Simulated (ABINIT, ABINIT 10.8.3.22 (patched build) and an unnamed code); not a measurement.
# Excitons of AlN (P6_3mc): kernels and approximations

Aim: the absorption spectrum of AlN (P6_3mc) with electron-hole interaction, and what each part of the kernel does.

Calculated with ABINIT 10.8.3.22 (patched build) and the unnamed code; LDA and many-body steps on it, plane waves.

Report form: the programs' logs are mostly left out.

The database entry behind the starting cell differs from later determinations by our own check (inner coordinate u about 0.002 short), so it need not match the best structure at ambient conditions.

### 1. The structure

The structure is hexagonal, space group P6_3mc (No. 186). Conventional cell: a = 3.113 Å, b = 3.113 Å, c = 4.981 Å, α = 90.00°, β = 90.00°, γ = 120.00°. Nearest to Al lie 4 N at 1.89 Å. Nearest to N lie 4 Al at 1.89 Å. Farther neighbours and most contacts between anions are not listed.

The cell and positions come from the Crystallography Open Database and are kept as given unless a step says otherwise.

### 2. Empty states on the mesh, 3×3×2 mesh, 49 bands

This step: ABINIT 10.8.3.22 (patched build); DFT, LDA, plane waves, norm-conserving pseudopotentials.

The sums over transitions need many empty states on a uniform mesh; this step solves for them.

The input, run.abi:

```
acell 3*1.0 Angstrom
rprim 
  3.113000000011 -0.000000000003 0.000000000000
  -1.556500000003 2.695937081992 0.000000000000
  0.000000000000 0.000000000000 4.981000000000
ntypat 2
znucl 13 7
natom 4
typat 1 1 2 2
xred 
  0.333333333333 0.666666666667 0.000000000000
  0.666666666667 0.333333333333 0.500000000000
  0.333333333333 0.666666666667 0.380000000000
  0.666666666667 0.333333333333 0.880000000000
pp_dirpath "pseudos"
pseudos "Al.upf, N.upf"
ecut 36
ngkpt 3 3 2
nshiftk 1
shiftk 0 0 0
kptopt 1
chksymbreak 0
iscf -2
irdden 1
istwfk *1
nband 49
nbdbuf 4
tolwfr 1e-09
nstep 60
prtvol 0
indata_prefix "in"
outdata_prefix "out"
tmpdata_prefix "tmp"
```

The run is started by

```
$ abinit run.abi > log
```

This step gave:

| Property | Result |
| --- | --- |
| gap | 4.255 eV |
| k of the valence top | 0, 0, 0 |
| k of the conduction bottom | 0, 0, 0 |
| least direct gap | 4.255 eV |
| k points computed | 6 |
| lowest point of the top converged band, above the valence top | 43.29 eV |

On this mesh the gap is 4.255 eV.

The density comes from a self-consistent run that is not shown.

### 3. Screening, 3×3×2 mesh, 45 bands, screening to 119.7 eV

The RPA dielectric matrix is built and inverted for each q.

This step: RPA screening on LDA, plane waves, norm-conserving pseudopotentials.

run.abi: that of step 2 with these lines changed.

```diff
@@ -22,10 +22,11 @@
 chksymbreak 0
-iscf -2
-irdden 1
 istwfk *1
-nband 49
-nbdbuf 4
-tolwfr 1e-09
-nstep 60
-prtvol 0
+occopt 1
+irdwfk 1
+optdriver 3
+nband 45
+ecuteps 4.4
+inclvkb 2
+awtr 1
+symchi 1
 indata_prefix "in"
```

The run is started by

```
$ abinit run.abi > log
```

This step gave:

```
ε∞ with local fields, on this mesh, along the program's q direction : 5.050
the same without local fields                                       : 5.514
plasma frequency                                                    : 22.97 eV
plane waves in the screening matrix                                 : 135
```

Local fields lower ε∞ by 8 %. On a Γ-centred mesh this coarse the value itself is usually too large, while a short band sum pulls it down.

### 4. Self-energy, 3×3×2 mesh, 45 bands, screening to 119.7 eV

The self-energy is evaluated for the states that the input lists, and the levels follow from it, in one-shot runs by the linearised quasiparticle equation.

This step: G0W0 on LDA, plane waves, norm-conserving pseudopotentials.

run.abi: that of step 3 with these lines changed.

```diff
@@ -25,8 +25,15 @@
 irdwfk 1
-optdriver 3
+optdriver 4
 nband 45
+gwcalctyp 0
+ecutsigx 36
+symsigma 1
+nkptgw 1
+kptgw 
+  0.0000000000 0.0000000000 0.0000000000
+bdgw 
+  6 10
 ecuteps 4.4
-inclvkb 2
-awtr 1
-symchi 1
+irdscr 1
+ppmodel 1
 indata_prefix "in"
```

The run is started by

```
$ abinit run.abi > log
```

This step gave:

```yaml
g0w0_gap_on_the_points_computed: 5.571 eV
starting_gap_on_the_mesh: 4.255 eV
k_of_the_valence_top: 0, 0, 0
k_of_the_conduction_bottom: 0, 0, 0
least_direct_g0w0_gap_on_the_computed_points: 5.571 eV
```

The gap on the mesh goes from 4.26 eV to 5.57 eV, a correction of +1.32 eV.

The gap opens by 1.316 eV; the next steps shift the empty bands rigidly by 1.316 eV.

### 5. Excitons

Optical absorption needs the electron-hole interaction, solved here in a basis of vertical transitions on the mesh.

This step: Bethe-Salpeter equation on LDA with a scissors shift, plane waves, norm-conserving pseudopotentials.

run.abi: that of step 4 with these lines changed.

```diff
@@ -25,15 +25,17 @@
 irdwfk 1
-optdriver 4
-nband 45
-gwcalctyp 0
-ecutsigx 36
-symsigma 1
-nkptgw 1
-kptgw 
-  0.0000000000 0.0000000000 0.0000000000
-bdgw 
-  6 10
-ecuteps 4.4
+optdriver 99
+bs_calctype 1
+mbpt_sciss 1.316 eV
+bs_loband 3
+nband 12
+bs_exchange_term 1
+bs_coulomb_term 11
+bs_coupling 0
+bs_algorithm 1
+bs_freq_mesh 0 12 0.1 eV
+zcut 0.15 eV
+ecuteps 4
+ecutwfn 18
+inclvkb 2
 irdscr 1
-ppmodel 1
 indata_prefix "in"
```

The run is started by

```
$ abinit run.abi > log
```

This step gave:

* direct gap of the transition levels: 5.571 eV
* transitions in the window: 432
* first strong exciton (over a fiftieth of the strongest listed): 4.788 eV
* lowest state: 4.788 eV
* binding of the lowest state below the direct gap: 0.7833 eV
* Coulomb term of one mesh cell: 0.8904 eV

The binding is 0.88 times the screened Coulomb term of one mesh cell (0.89 eV), so it is not shown settled.

The lowest state lies at 4.788 eV, 0.783 eV under the direct gap.

Lines within 3 meV are set at the lowest of them, and the highest group, which the list may cut short, is left out. Lines of the exciton spectrum (strongest = 100):

```csv
position (eV),lines merged,"oscillator strength, relative"
4.788,1,15
4.956,2,35
5.597,2,0.0
6.856,2,0.0
6.916,1,0.0
7.081,2,100
7.101,1,0.0
7.155,1,0.0
7.246,2,0.0
```

Mean over the three Cartesian directions of q; broadening 0.15 eV; transition window only. Limits: finite bands, cutoff and mesh; coarse k mesh; exciton not shown settled in the k mesh. The ε₂ by photon energy; read off at these points:

```csv
photon energy (eV),BSE,no electron-hole interaction,"Kohn-Sham, no shift"
0.00,0,0,0
0.30,0.00743,0.004,0.00717
0.60,0.0151,0.00817,0.0146
1.00,0.0262,0.0139,0.0254
1.30,0.0354,0.0186,0.0345
1.60,0.0459,0.0236,0.0451
1.90,0.0582,0.0292,0.0579
2.30,0.0789,0.0379,0.0807
2.60,0.0994,0.0457,0.105
2.90,0.127,0.0551,0.141
3.20,0.166,0.0668,0.202
3.50,0.228,0.082,0.325
3.90,0.392,0.111,0.929
4.20,0.710,0.146,4.20
4.50,1.88,0.204,5.40
4.80,8.42,0.321,1.17
4.90,10.7,0.389,0.867
5.10,5.72,0.637,0.608
5.50,1.21,3.88,0.540
5.80,0.942,5.81,0.667
6.10,1.13,1.24,0.994
6.40,1.85,0.624,1.90
6.80,7.07,0.541,7.71
7.10,29.5,0.660,22.3
7.40,17.0,0.972,22.3
7.70,15.7,1.82,7.63
8.00,6.95,5.05,11.7
8.40,5.33,22.3,10.3
8.70,4.27,22.5,7.60
9.00,7.25,7.85,2.41
9.30,2.34,11.9,1.49
9.60,1.09,7.31,1.76
10.00,1.59,7.98,2.21
10.30,2.71,2.55,2.16
10.60,1.69,1.48,8.52
10.90,3.29,1.72,6.71
11.10,6.54,2.30,6.09
11.30,4.76,2.31,2.68
11.60,3.64,2.07,1.33
11.90,1.18,7.95,2.31
```

### 6. Triplet (no exchange term)

run.abi: that of step 5 with these lines changed.

```diff
@@ -28,5 +28,5 @@
 mbpt_sciss 1.316 eV
-bs_loband 3
-nband 12
-bs_exchange_term 1
+bs_loband 4
+nband 10
+bs_exchange_term 0
 bs_coulomb_term 11
@@ -34,3 +34,3 @@
 bs_algorithm 1
-bs_freq_mesh 0 12 0.1 eV
+bs_freq_mesh 0 10 0.1 eV
 zcut 0.15 eV
```

The run is started by

```
$ abinit run.abi > log
```

The lowest triplet lies at 4.724 eV; without spin-orbit coupling triplets are dark, so no spectrum is read.

### 7. Beyond Tamm-Dancoff

run.abi: that of step 6 with these lines changed.

```diff
@@ -30,5 +30,5 @@
 nband 10
-bs_exchange_term 0
+bs_exchange_term 1
 bs_coulomb_term 11
-bs_coupling 0
+bs_coupling 1
 bs_algorithm 1
```

The run is started by

```
$ abinit run.abi > log
```

This step gave:

```
direct gap of the transition levels              : 5.571 eV
transitions in the window                        : 180
lowest state                                     : 4.8 eV
binding of the lowest state below the direct gap : 0.7710 eV
Coulomb term of one mesh cell                    : 0.8904 eV
```

The binding is 0.87 times the screened Coulomb term of one mesh cell (0.89 eV), so it is not shown settled.

The lowest state lies at 4.800 eV, 0.771 eV under the direct gap.

The ε₂ has structure finer than the step of the table below, so its rows give means over 0.25 eV, whole bins alone (the curve runs from 0 to 10 eV). Peaks (eV: height): BSE 4.900: 9.27, 7.100: 23.7; no electron-hole interaction 5.700: 6.60, 8.400: 22.1, 8.700: 22.2, 9.300: 10.9; Kohn-Sham, no shift 4.400: 6.70, 7.100: 22.1, 7.400: 22.0, 8.000: 10.6.

Mean over the three Cartesian directions of q; broadening 0.15 eV; transition window only. Limits: finite bands, cutoff and mesh; coarse k mesh; exciton not shown settled in the k mesh. The ε₂ by photon energy; means over each step:

```csv
photon energy (eV),BSE,no electron-hole interaction,"Kohn-Sham, no shift"
0.25,0.00484,0.00283,0.00519
0.50,0.00978,0.00569,0.0105
0.75,0.0149,0.00867,0.0161
1.00,0.0204,0.0117,0.0222
1.25,0.0265,0.0150,0.0289
1.50,0.0331,0.0185,0.0365
1.75,0.0407,0.0224,0.0454
2.00,0.0496,0.0267,0.0562
2.25,0.0602,0.0315,0.0696
2.50,0.0732,0.0371,0.0872
2.75,0.0898,0.0435,0.111
3.00,0.112,0.0513,0.148
3.25,0.142,0.0608,0.206
3.50,0.187,0.0728,0.319
3.75,0.260,0.0886,0.589
4.00,0.396,0.110,1.62
4.25,0.706,0.142,4.83
4.50,1.78,0.193,4.94
4.75,5.84,0.285,1.58
5.00,7.67,0.494,0.704
5.25,2.63,1.18,0.515
5.50,1.08,3.87,0.505
5.75,0.786,5.66,0.594
6.00,0.817,2.21,0.809
6.25,1.09,0.820,1.29
6.50,1.85,0.544,2.71
6.75,4.49,0.500,6.90
7.00,15.5,0.564,17.4
7.25,18.8,0.737,20.3
7.50,12.5,1.13,15.7
7.75,11.9,2.16,7.95
8.00,6.66,5.31,8.99
8.25,3.85,14.6,4.09
8.50,3.83,20.2,2.32
8.75,1.92,18.3,1.10
9.00,1.14,8.70,0.693
9.25,0.735,9.20,0.690
9.50,0.483,5.25,0.837
9.75,0.562,2.66,1.07
```

### 8. RPA with local fields (no direct term)

run.abi: that of step 7 with these lines changed.

```diff
@@ -28,9 +28,9 @@
 mbpt_sciss 1.316 eV
-bs_loband 4
-nband 10
+bs_loband 3
+nband 12
 bs_exchange_term 1
-bs_coulomb_term 11
-bs_coupling 1
-bs_algorithm 1
-bs_freq_mesh 0 10 0.1 eV
+bs_coulomb_term 0
+bs_coupling 0
+bs_algorithm 2
+bs_freq_mesh 0 12 0.1 eV
 zcut 0.15 eV
@@ -40,2 +40,4 @@
 irdscr 1
+bs_haydock_niter 300
+bs_haydock_tol -0.02 0
 indata_prefix "in"
```

The run is started by

```
$ abinit run.abi > log
```

This step gave:

| Item | Value |
| --- | --- |
| direct gap of the transition levels | 5.571 eV |
| transitions in the window | 432 |

Mean over the three Cartesian directions of q; broadening 0.15 eV; transition window only. Limits: finite bands, cutoff and mesh; coarse k mesh. Table of ε₂ by photon energy; read off at these points:

```csv
photon energy (eV),BSE,no electron-hole interaction,"Kohn-Sham, no shift"
0.00,0,0,0
0.30,0.00373,0.004,0.00717
0.60,0.0075,0.00817,0.0146
1.00,0.0128,0.0139,0.0254
1.30,0.0170,0.0186,0.0345
1.60,0.0217,0.0236,0.0451
1.90,0.0268,0.0292,0.0579
2.30,0.0347,0.0379,0.0807
2.60,0.0417,0.0457,0.105
2.90,0.0502,0.0551,0.141
3.20,0.0605,0.0668,0.202
3.50,0.0739,0.082,0.325
3.90,0.0994,0.111,0.929
4.20,0.129,0.146,4.20
4.50,0.178,0.204,5.40
4.80,0.272,0.321,1.17
5.10,0.511,0.637,0.608
5.50,2.70,3.88,0.540
5.80,6.15,5.81,0.667
6.10,1.41,1.24,0.994
6.40,0.609,0.624,1.90
6.80,0.473,0.541,7.71
7.10,0.540,0.660,22.3
7.40,0.740,0.972,22.3
7.70,1.24,1.82,7.63
8.00,2.91,5.05,11.7
8.40,14.0,22.3,10.3
8.70,18.9,22.5,7.60
8.80,21.2,17.5,5.59
9.00,12.0,7.85,2.41
9.30,13.0,11.9,1.49
9.60,7.89,7.31,1.76
9.80,13.3,11.7,2.33
10.00,9.87,7.98,2.21
10.30,4.37,2.55,2.16
10.60,1.60,1.48,8.52
10.90,1.41,1.72,6.71
11.30,2.28,2.31,2.68
11.60,1.47,2.07,1.33
11.90,3.49,7.95,2.31
```

### 9. Dielectric constant by perturbation theory

This step: unnamed code; DFT, LDA, linear response to an electric field, plane waves, PAW.

ε∞ sets how strongly the crystal screens. Perturbation theory gives it with local fields and without a sum over empty bands.

The input, input.yaml:

```yaml
crystal:
  lattice:
    - [3.113, 0.0, 0.0]
    - [-1.5565, 2.695937082, 0.0]
    - [0.0, 0.0, 4.981]
  atoms:
    - { symbol: Al, position: [0.3333333333, 0.6666666667, 0.0] }
    - { symbol: Al, position: [0.6666666667, 0.3333333333, 0.5] }
    - { symbol: "N", position: [0.3333333333, 0.6666666667, 0.38] }
    - { symbol: "N", position: [0.6666666667, 0.3333333333, 0.88] }
kpoints:
  mp_grid: { grid: [9, 9, 4] }
hamiltonian:
  xc: lda
scf:
  occupations: { method: fixed }
dielectric: {}
```

The run is started by

```
$ dft run input.yaml --threads 1 --pin off --max-ram 1382MiB --backend cpu --events-out ev --progress --plain --runs-dir out
```

Run time: 46 s. Hardware: 1 thread; peak memory 0.45 GiB.

The field response gives a mean ε∞ of 4.51, which the model screening below takes as its input.

### 10. Model screening

This step: ABINIT 10.8.3.22 (patched build); Bethe-Salpeter equation on LDA with a scissors shift, plane waves, norm-conserving pseudopotentials.

run.abi: that of step 8 with these lines changed.

```diff
@@ -31,3 +31,3 @@
 bs_exchange_term 1
-bs_coulomb_term 0
+bs_coulomb_term 21
 bs_coupling 0
@@ -39,3 +39,4 @@
 inclvkb 2
-irdscr 1
+mdf_epsinf 4.51
+irdden 1
 bs_haydock_niter 300
```

The run is started by

```
$ abinit run.abi > log
```

Numbers from this step:

* direct gap of the transition levels: 5.571 eV
* transitions in the window: 432
* Coulomb term of one mesh cell: 0.9968 eV

### 11. Empty states on the mesh, 6×6×4 mesh, 24 bands

This step: DFT, LDA, plane waves, norm-conserving pseudopotentials.

The input, run.abi:

```
acell 3*1.0 Angstrom
rprim 
  3.113000000011 -0.000000000003 0.000000000000
  -1.556500000003 2.695937081992 0.000000000000
  0.000000000000 0.000000000000 4.981000000000
ntypat 2
znucl 13 7
natom 4
typat 1 1 2 2
xred 
  0.333333333333 0.666666666667 0.000000000000
  0.666666666667 0.333333333333 0.500000000000
  0.333333333333 0.666666666667 0.380000000000
  0.666666666667 0.333333333333 0.880000000000
pp_dirpath "pseudos"
pseudos "Al.upf, N.upf"
ecut 36
ngkpt 6 6 4
nshiftk 1
shiftk 0.11 0.21 0.31
kptopt 3
chksymbreak 0
iscf -2
irdden 1
istwfk *1
nband 24
nbdbuf 4
tolwfr 1e-09
nstep 60
prtvol 0
indata_prefix "in"
outdata_prefix "out"
tmpdata_prefix "tmp"
```

The run is started by

```
$ abinit run.abi > log
```

Numbers from this step:

```
gap                                                           : 4.599 eV
k of the valence top                                          : 0.0183, 0.035, 0.0775
k of the conduction bottom                                    : 0.0183, 0.035, 0.0775
least direct gap                                              : 4.599 eV
k points computed                                             : 144
lowest point of the top converged band, above the valence top : 17.49 eV
```

On this mesh the gap is 4.599 eV.

### 12. Denser, shifted k mesh (6×6×4)

This step: Bethe-Salpeter equation on LDA with a scissors shift, plane waves, norm-conserving pseudopotentials.

run.abi: that of step 11 with these lines changed.

```diff
@@ -22,10 +22,23 @@
 chksymbreak 0
-iscf -2
+istwfk *1
+occopt 1
+irdwfk 1
+optdriver 99
+bs_calctype 1
+mbpt_sciss 1.316 eV
+bs_loband 3
+nband 12
+bs_exchange_term 1
+bs_coulomb_term 21
+bs_coupling 0
+bs_algorithm 2
+bs_freq_mesh 0 12 0.1 eV
+zcut 0.15 eV
+ecuteps 3
+ecutwfn 18
+inclvkb 2
+mdf_epsinf 4.51
 irdden 1
-istwfk *1
-nband 24
-nbdbuf 4
-tolwfr 1e-09
-nstep 60
-prtvol 0
+bs_haydock_niter 300
+bs_haydock_tol -0.02 0
 indata_prefix "in"
```

The run is started by

```
$ abinit run.abi > log
```

Numbers from this step:

```yaml
direct_gap_of_the_transition_levels: 5.915 eV
transitions_in_the_window: 3456
coulomb_term_of_one_mesh_cell: 0.4984 eV
```

(Part 1 of 2 ends here.)

[Paths, hosts, dates, memory and timing lines, banners, echoed tables and standing remarks are left out of the program output.]

[Logs are printed without paths, hosts, clocks, repeated set-up lines and the standing remarks that a program may print on its own settings, such as how far it seeks lower states.]

[Runs of the session that timed out or met a known fault of the program may be left out.]

[Hosts, paths, dates, database ids (printed as entryN), source tags and the programs' standing remarks are cut or masked in the printed files.]

[G0W0 gaps are taken among the corrected bands and points alone; a level outside them can change the order at an edge.]

[Where the unnamed code stands beside ABINIT at settings called matched, ABINIT's density can come from a denser mesh and the files from another edition; pairs whose starting gaps differed by over 0.03 eV were left out, so agreement reads better than it is.]
